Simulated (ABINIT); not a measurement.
**A GW run on SnSe2 (P-3m1) in ABINIT, with inputs changed**

A base run on SnSe2 (P-3m1), then changed inputs.

Calculated with ABINIT 10.8.3; PBE and many-body steps on it, plane waves.

### Step 1. The structure

The structure is trigonal, space group P-3m1 (No. 164). Conventional cell: a = 3.811 Å, b = 3.811 Å, c = 6.136 Å, α = 90.00°, β = 90.00°, γ = 120.00°. Nearest to Sn lie 6 Se at 2.68 Å. Se has 3 Sn at 2.68 Å nearest. Farther neighbours and most contacts between anions are not listed.

The cell and positions come from the Crystallography Open Database and are kept as given unless a step says otherwise.

### Step 2. Screening, 3×3×2 mesh, 265 bands, screening to 190.5 eV

This step: ABINIT 10.8.3; RPA screening on PBE, plane waves, norm-conserving pseudopotentials.

The RPA dielectric matrix is built and inverted for each q.

File run.abi:

```
acell 3*1.0 Angstrom
rprim 
  3.810999999987 0.000000000003 0.000000000000
  -1.905499999996 3.300422813810 0.000000000000
  0.000000000000 0.000000000000 6.136000000000
ntypat 2
znucl 50 34
natom 3
typat 1 2 2
xred 
  0.000000000000 0.000000000000 0.000000000000
  0.333333333333 0.666666666667 0.249000000000
  0.666666666667 0.333333333333 0.751000000000
pp_dirpath "pseudos"
pseudos "Sn.upf, Se.upf"
ecut 48
ngkpt 3 3 2
nshiftk 1
shiftk 0 0 0
kptopt 1
chksymbreak 0
istwfk *1
occopt 1
irdwfk 1
optdriver 3
nband 265
ecuteps 7
inclvkb 2
awtr 1
symchi 1
indata_prefix "in"
outdata_prefix "out"
tmpdata_prefix "tmp"
```

Launch:

```bash
$ OMP_NUM_THREADS=1 mpirun -n 8 abinit run.abi > log
```

What it wrote:

```text
.Version 10.8.3 of ABINIT. v10.8.2 released Aug 2026.

 Symmetries : space group P-3 m 1 (#164); Bravais hP (primitive hexag.)
[... echo of the input left out ...]
== DATASET  1 ==================================================================
-   mpi_nproc: 8, omp_nthreads: 1 (-1 if OMP is not activated)

--- !DatasetInfo
iteration_state: {dtset: 1, }
dimensions: {natom: 3, nkpt: 6, mband: 265, nsppol: 1, nspinor: 1, nspden: 1, mpw: 8305, }
cutoff_energies: {ecut:  48.0, pawecutdg:  -1.0, }
electrons: {nelect:   7.00000000E+01, charge:   0.00000000E+00, occopt:   1.00000000E+00, tsmear:   1.00000000E-02, }

 SCREENING: Calculation of the susceptibility and dielectric matrices

 Based on a program developped by R.W. Godby, V. Olevano, G. Onida, and L. Reining.
 Incorporated in ABINIT by V. Olevano, G.-M. Rignanese, and M. Torrent.
.Using double precision arithmetic ; gwpc =  8

[... cell and pseudopotentials left out ...]
--------------------------------------------------------------------------------

 ==== K-mesh for the wavefunctions ====
 Number of points in the irreducible wedge :     6
[... list of points left out ...]
 Together with 12 symmetry operations and time-reversal symmetry
 yields    18 points in the full Brillouin Zone.

 ==== Q-mesh for the screening function ====
 Number of points in the irreducible wedge :     6
[... list of points left out ...]
 Together with 12 symmetry operations and time-reversal symmetry
 yields    18 points in the full Brillouin Zone.

 setmesh: FFT mesh size selected  =    27x   27x   50
          total number of points  =        36450

 vcoul_init : cutoff-mode = AUXILIARY_FUNCTION
 q-points for optical limit:   1
     1)      0.000010    0.000020    0.000030

- screening: taking advantage of time-reversal symmetry
- Maximum band index for partially occupied states nbvw = 35
- Remaining bands to be divided among processors   nbcw = 230
- Number of bands treated by each node ~28

 Number of electrons calculated from density =   70.0000; Expected =   70.0000
 average of density, n =  0.134403
 r_s =    1.2111
 omega_plasma =   35.3638 [eV]

 calculating chi0 at frequencies [eV] :
  1    0.000000E+00    0.000000E+00
  2    0.000000E+00    3.536384E+01

--------------------------------------------------------------------------------
  q-point number  1        q = ( 0.000000, 0.000000, 0.000000) [r.l.u.]
--------------------------------------------------------------------------------
[... chi0 elements left out ...]
 For q-point:  0.000010 0.000020 0.000030
  dielectric constant =  19.5707
  dielectric constant without local fields =  22.2874

  Average fulfillment of the sum rule on Im[epsilon] for q-point    1 :     54.69  [%]
[... wings left out ...]
  q-point number  2        q = ( 0.333333, 0.000000, 0.000000) [r.l.u.]
--------------------------------------------------------------------------------
[... chi0 elements left out ...]
  Average fulfillment of the sum rule on Im[epsilon] for q-point    2 :     57.45  [%]

 [... 4 further q-points ...]
```

It took 2 min on 8 MPI ranks of Arm Neoverse V2, shared host; peak memory 2.9 GiB; 16 min of CPU time.

Numbers from this step:

| Quantity | Value |
| --- | --- |
| ε∞ with local fields, on this mesh, along the program's q direction | 19.57 |
| the same without local fields | 22.29 |
| plasma frequency | 35.36 eV |
| plane waves in the screening matrix | 463 |

Local fields lower ε∞ by 12 %. On a Γ-centred mesh this coarse the value itself is usually too large, while a short band sum pulls it down.

### Step 3. Base

The self-energy is evaluated for the states that the input lists, and the levels follow from it, in one-shot runs by the linearised quasiparticle equation.

This step: G0W0 on PBE, plane waves, norm-conserving pseudopotentials.

Edit run.abi of step 2 so:

```diff
@@ -24,8 +24,15 @@
 irdwfk 1
-optdriver 3
+optdriver 4
 nband 265
+gwcalctyp 0
+ecutsigx 48
+symsigma 1
+nkptgw 1
+kptgw 
+  0.0000000000 0.0000000000 0.0000000000
+bdgw 
+  33 37
 ecuteps 7
-inclvkb 2
-awtr 1
-symchi 1
+irdscr 1
+ppmodel 1
 indata_prefix "in"
```

What it wrote:

```text
.Version 10.8.3 of ABINIT. v10.8.2 released Aug 2026.

 Symmetries : space group P-3 m 1 (#164); Bravais hP (primitive hexag.)
[... echo of the input left out ...]
== DATASET  1 ==================================================================
-   mpi_nproc: 8, omp_nthreads: 1 (-1 if OMP is not activated)

--- !DatasetInfo
iteration_state: {dtset: 1, }
dimensions: {natom: 3, nkpt: 6, mband: 265, nsppol: 1, nspinor: 1, nspden: 1, mpw: 8305, }
cutoff_energies: {ecut:  48.0, pawecutdg:  -1.0, }
electrons: {nelect:   7.00000000E+01, charge:   0.00000000E+00, occopt:   1.00000000E+00, tsmear:   1.00000000E-02, }

 SIGMA: Calculation of the GW corrections

 Based on a program developped by R.W. Godby, V. Olevano, G. Onida, and L. Reining.
 Incorporated in ABINIT by V. Olevano, G.-M. Rignanese, and M. Torrent.
.Using double precision arithmetic ; gwpc =  8

[... cell and pseudopotentials left out ...]
--------------------------------------------------------------------------------

 ==== K-mesh for the wavefunctions ====
 Number of points in the irreducible wedge :     6
[... list of points left out ...]
 Together with 12 symmetry operations and time-reversal symmetry
 yields    18 points in the full Brillouin Zone.

 ==== Q-mesh for screening function ====
 Number of points in the irreducible wedge :     6
[... list of points left out ...]
 Together with 12 symmetry operations and time-reversal symmetry
 yields    18 points in the full Brillouin Zone.

 vcoul_init : cutoff-mode = AUXILIARY_FUNCTION
 q-points for optical limit:   1
     1)      0.000010    0.000020    0.000030
 setmesh: FFT mesh size selected  =    40x   40x   75
          total number of points  =       120000

 Number of electrons calculated from density =   70.0000; Expected =   70.0000
 average of density, n =  0.134403
 r_s =    1.2111
 omega_plasma =   35.3638 [eV]

 === KS Band Gaps ===
  >>>> For spin  1
   Minimum direct gap =   1.0998 [eV], located at k-point      :   0.0000  0.0000  0.0000
   Fundamental gap    =   1.0998 [eV], Top of valence bands at :   0.0000  0.0000  0.0000
                                       Bottom of conduction at :   0.0000  0.0000  0.0000
 SIGMA fundamental parameters:
 PLASMON POLE MODEL  1
 number of plane-waves for SigmaX                 8305
 number of plane-waves for SigmaC and W            463
 number of plane-waves for wavefunctions          8305
 number of bands                                   265
 number of independent spin polarizations            1
 number of spinorial components                      1
 number of k-points in IBZ                           6
 number of q-points in IBZ                           6
 number of symmetry operations                      12
 number of k-points in BZ                           18
 number of q-points in BZ                           18
 number of frequencies for dSigma/dE                 9
 frequency step for dSigma/dE [eV]                0.25
 number of omega for Sigma on real axis              0
 max omega for Sigma on real axis  [eV]           0.00
 zcut for avoiding poles [eV]                     0.10

 EPSILON^-1 parameters (SCR file):
 dimension of the eps^-1 matrix on file            463
 dimension of the eps^-1 matrix used               463
 number of plane-waves for wavefunctions          8305
 number of bands                                   265
 number of q-points in IBZ                           6
 number of frequencies                               2
 number of real frequencies                          1
 number of imag frequencies                          1

 matrix elements of self-energy operator (all in [eV])

 Perturbative Calculation

--- !SelfEnergy_ee
iteration_state: {dtset: 1, }
kpoint     : [   0.000,    0.000,    0.000, ]
spin       : 1
KS_gap     :    1.100
QP_gap     :    1.701
Delta_QP_KS:    0.601
data: !SigmaeeData |
     Band     E0 <VxcDFT>   SigX SigC(E0)      Z dSigC/dE  Sig(E)    E-E0       E
       33   5.249 -14.622 -16.811   1.690   0.789  -0.268 -15.015  -0.393   4.856
       34   5.249 -14.622 -16.811   1.690   0.789  -0.268 -15.015  -0.393   4.856
       35   5.637 -14.683 -16.739   1.542   0.792  -0.263 -15.090  -0.407   5.230
       36   6.737 -13.871 -10.050  -3.582   0.808  -0.237 -13.677   0.194   6.930
       37   8.603 -11.502  -7.047  -4.323   0.813  -0.229 -11.395   0.107   8.710

== END DATASET(S) ==============================================================
================================================================================

 -outvars: echo values of variables after computation  --------
           etotal      0.0000000000E+00
            nband         265
             nkpt           6
          spgroup         164
 [... the other variables as echoed above ...]

 Calculation completed.
```

Wall time 12 s (8 MPI ranks); peak memory 2.4 GiB.

Numbers from this step:

```
G0W0 gap on the points computed              : 1.700 eV
starting gap on the mesh                     : 1.100 eV
k of the valence top                         : 0, 0, 0
k of the conduction bottom                   : 0, 0, 0
Z at the valence top                         : 0.792
Z at the conduction bottom                   : 0.808
least direct G0W0 gap on the computed points : 1.700 eV
```

The gap on the mesh goes from 1.10 eV to 1.70 eV, a correction of +0.60 eV.

### Step 4. Coulomb singularity

Edit run.abi of step 3 so:

```diff
@@ -37,2 +37,3 @@
 ppmodel 1
+gw_icutcoul 3
 indata_prefix "in"
```

What it wrote:

```text
.Version 10.8.3 of ABINIT. v10.8.2 released Aug 2026.

 Symmetries : space group P-3 m 1 (#164); Bravais hP (primitive hexag.)
[... echo of the input left out ...]
== DATASET  1 ==================================================================
-   mpi_nproc: 8, omp_nthreads: 1 (-1 if OMP is not activated)

--- !DatasetInfo
iteration_state: {dtset: 1, }
dimensions: {natom: 3, nkpt: 6, mband: 265, nsppol: 1, nspinor: 1, nspden: 1, mpw: 8305, }
cutoff_energies: {ecut:  48.0, pawecutdg:  -1.0, }
electrons: {nelect:   7.00000000E+01, charge:   0.00000000E+00, occopt:   1.00000000E+00, tsmear:   1.00000000E-02, }

 SIGMA: Calculation of the GW corrections

 Based on a program developped by R.W. Godby, V. Olevano, G. Onida, and L. Reining.
 Incorporated in ABINIT by V. Olevano, G.-M. Rignanese, and M. Torrent.
.Using double precision arithmetic ; gwpc =  8

[... cell and pseudopotentials left out ...]
--------------------------------------------------------------------------------

 ==== K-mesh for the wavefunctions ====
 Number of points in the irreducible wedge :     6
[... list of points left out ...]
 Together with 12 symmetry operations and time-reversal symmetry
 yields    18 points in the full Brillouin Zone.

 ==== Q-mesh for screening function ====
 Number of points in the irreducible wedge :     6
[... list of points left out ...]
 Together with 12 symmetry operations and time-reversal symmetry
 yields    18 points in the full Brillouin Zone.

 vcoul_init : cutoff-mode = CRYSTAL
 q-points for optical limit:   1
     1)      0.000010    0.000020    0.000030
 setmesh: FFT mesh size selected  =    40x   40x   75
          total number of points  =       120000

 Number of electrons calculated from density =   70.0000; Expected =   70.0000
[...]
number of q-points in IBZ                           6
 number of symmetry operations                      12
 number of k-points in BZ                           18
 number of q-points in BZ                           18
 number of frequencies for dSigma/dE                 9
 frequency step for dSigma/dE [eV]                0.25
 number of omega for Sigma on real axis              0
 max omega for Sigma on real axis  [eV]           0.00
 zcut for avoiding poles [eV]                     0.10

 EPSILON^-1 parameters (SCR file):
 dimension of the eps^-1 matrix on file            463
 dimension of the eps^-1 matrix used               463
 number of plane-waves for wavefunctions          8305
 number of bands                                   265
 number of q-points in IBZ                           6
 number of frequencies                               2
 number of real frequencies                          1
 number of imag frequencies                          1

 matrix elements of self-energy operator (all in [eV])

 Perturbative Calculation

--- !SelfEnergy_ee
iteration_state: {dtset: 1, }
kpoint     : [   0.000,    0.000,    0.000, ]
spin       : 1
KS_gap     :    1.100
QP_gap     :    1.695
Delta_QP_KS:    0.595
data: !SigmaeeData |
     Band     E0 <VxcDFT>   SigX SigC(E0)      Z dSigC/dE  Sig(E)    E-E0       E
       33   5.249 -14.622 -16.547   1.565   0.793  -0.262 -14.907  -0.285   4.964
       34   5.249 -14.622 -16.547   1.565   0.793  -0.262 -14.907  -0.285   4.964
       35   5.637 -14.683 -16.474   1.417   0.796  -0.257 -14.981  -0.298   5.338
       36   6.737 -13.871 -10.050  -3.456   0.812  -0.231 -13.574   0.297   7.033
       37   8.603 -11.502  -7.047  -4.198   0.818  -0.223 -11.292   0.210   8.813

== END DATASET(S) ==============================================================
================================================================================

 -outvars: echo values of variables after computation  --------
           etotal      0.0000000000E+00
            nband         265
             nkpt           6
          spgroup         164
 [... the other variables as echoed above ...]

 Calculation completed.
```

Run time: 13 s. Hardware: 8 MPI ranks; peak memory 2.4 GiB.

Numbers from this step:

```yaml
g0w0_gap_on_the_points_computed: 1.695 eV
starting_gap_on_the_mesh: 1.100 eV
k_of_the_valence_top: 0, 0, 0
k_of_the_conduction_bottom: 0, 0, 0
z_at_the_valence_top: 0.796
z_at_the_conduction_bottom: 0.812
least_direct_g0w0_gap_on_the_computed_points: 1.695 eV
```

Against G0W0 in ABINIT (3×3×2 mesh, 265 bands, screening to 190.5 eV, Godby-Needs plasmon pole), the gap moves by −0.005 eV.

### Step 5. Side by side

Times are wall times on 8 MPI ranks of Arm Neoverse V2, shared host, good to a factor of about two. A run's time includes the screening step that it read.

```csv
run,mesh,bands,screening cutoff (eV),DFT gap (eV),gap on the mesh (eV),direct (eV),ε∞ used,time
base,3×3×2,265,190.5,1.100,1.700,1.700,19.57,2.2 min
Coulomb singularity,3×3×2,265,190.5,1.100,1.695,1.695,19.57,2.2 min
```

### Step 6. Outcome

```yaml
base: 1.700 eV
coulomb_singularity: 1.695 eV
known_limits: not at the basis limit; no spin-orbit coupling; coarse k mesh
```

In words: Coulomb singularity: −0.005 eV against base (keys changed: gw_icutcoul). Bands and cutoff are finite, so the gap is not at the basis limit. The miss can reach some tenths of an eV and take either sign; the mesh is an error of its own. In the G0W0 runs levels were corrected at 1 k point alone, so a gap called «on the mesh» is the least over those, and an edge elsewhere would be missed. The 3×3×2 mesh is coarse for this cell, which bears on the long-range parts of exchange and screening. The many-body steps are scalar-relativistic: spin-orbit coupling is not in them.

[Paths, hosts, dates, memory and timing lines, banners, echoed tables and standing remarks are left out of the program output.]

[Logs are printed without paths, hosts, clocks, repeated set-up lines and the standing remarks that a program may print on its own settings, such as how far it seeks lower states.]

[Runs of the session that timed out or met a known fault of the program may be left out.]

[Hosts, paths, dates, database ids (printed as entryN), source tags and the programs' standing remarks are cut or masked in the printed files.]

[G0W0 gaps are taken among the corrected bands and points alone; a level outside them can change the order at an edge.]

[Where the unnamed code stands beside ABINIT at settings called matched, ABINIT's density can come from a denser mesh and the files from another edition; pairs whose starting gaps differed by over 0.03 eV were left out, so agreement reads better than it is.]
